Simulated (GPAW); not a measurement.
All by GPAW, LDA, RPA, without spin-orbit coupling, without spin polarisation; meshes and broadenings differ.

Order these by electronic dielectric constant ε∞ (mean of the axes), highest first.
A. BaTiO3 (P4mm), 12.9 Å³ an atom
B. TiO2 (P4_2/mnm), 10.4 Å³ an atom
C. MgO (Fm-3m), 9.4 Å³ an atom
D. KTaO3 (Pm-3m), 12.7 Å³ an atom

B (7.27), A (5.95), D (4.96), C (3.11).

For reference: KTaO3, ε∞ = 4.96 along the first axis, strongest peak along the first axis at 5.03 eV; TiO2, ε∞ = 6.82 along the first axis, strongest peak along the first axis at 3.76 eV; MgO, ε∞ = 3.11 along the first axis, strongest peak along the first axis at 11.05 eV; BaTiO3, ε∞ = 6.09 along the first axis, strongest peak along the first axis at 4.04 eV.

Measured cost of this study's runs, whether or not they are used above (GPAW, LDA, cutoff 500 eV), on shared hosts:

| run | formula | atoms | k-mesh | local-field cutoff | hardware | runs | wall time |
| --- | --- | --- | --- | --- | --- | --- | --- |
| SCF | KTaO3 | 5 | 6×6×6 | – | 1 thread of Arm Neoverse V2 | 5 | 13 to 15 s each |
| states at fixed density | KTaO3 | 5 | 8×8×8 | – | 1 thread of Arm Neoverse V2 | 5 | 52 to 62 s each |
| dielectric function | KTaO3 | 5 | 8×8×8 | 50 eV | 1 thread of Arm Neoverse V2 | 1 | 11 s |
| SCF | TiO2 | 6 | 5×5×8 | – | 1 thread of Arm Neoverse V1 | 1 | 51 s |
| states at fixed density | TiO2 | 6 | 7×7×10 | – | 1 thread of Arm Neoverse V1 | 1 | 6.2 min |
| dielectric function | TiO2 | 6 | 7×7×10 | 50 eV | 1 thread of Arm Neoverse V1 | 1 | 43 s |
| SCF | MgO | 2 | 9×9×9 | – | 1 thread of Arm Neoverse V1 | 1 | 4.6 s |
| states at fixed density | MgO | 2 | 16×16×16 | – | 1 thread of Arm Neoverse V1 | 1 | 23 s |
| dielectric function | MgO | 2 | 16×16×16 | 50 eV | 1 thread of Arm Neoverse V1 | 1 | 5.9 s |
| SCF | BaTiO3 | 5 | 6×6×6 | – | 1 thread of Intel Xeon 6975P-C (Granite Rapids) | 1 | 33 s |
| states at fixed density | BaTiO3 | 5 | 8×8×8 | – | 1 thread of Intel Xeon 6975P-C (Granite Rapids) | 1 | 76 s |
| dielectric function | BaTiO3 | 5 | 8×8×8 | 80 eV | 1 thread of Intel Xeon 6975P-C (Granite Rapids) | 1 | 26 s |
| states and momentum matrix elements | BaTiO3 | 5 | 6×6×6 | – | 1 thread of Intel Xeon 6975P-C (Granite Rapids) | 1 | 2.3 min |
| states at fixed density | BaTiO3 | 5 | 6×6×6 | – | 1 thread of Intel Xeon 6975P-C (Granite Rapids) | 1 | 50 s |

Each time is that of one step. Some steps read the files of earlier runs, which need not all be listed here.
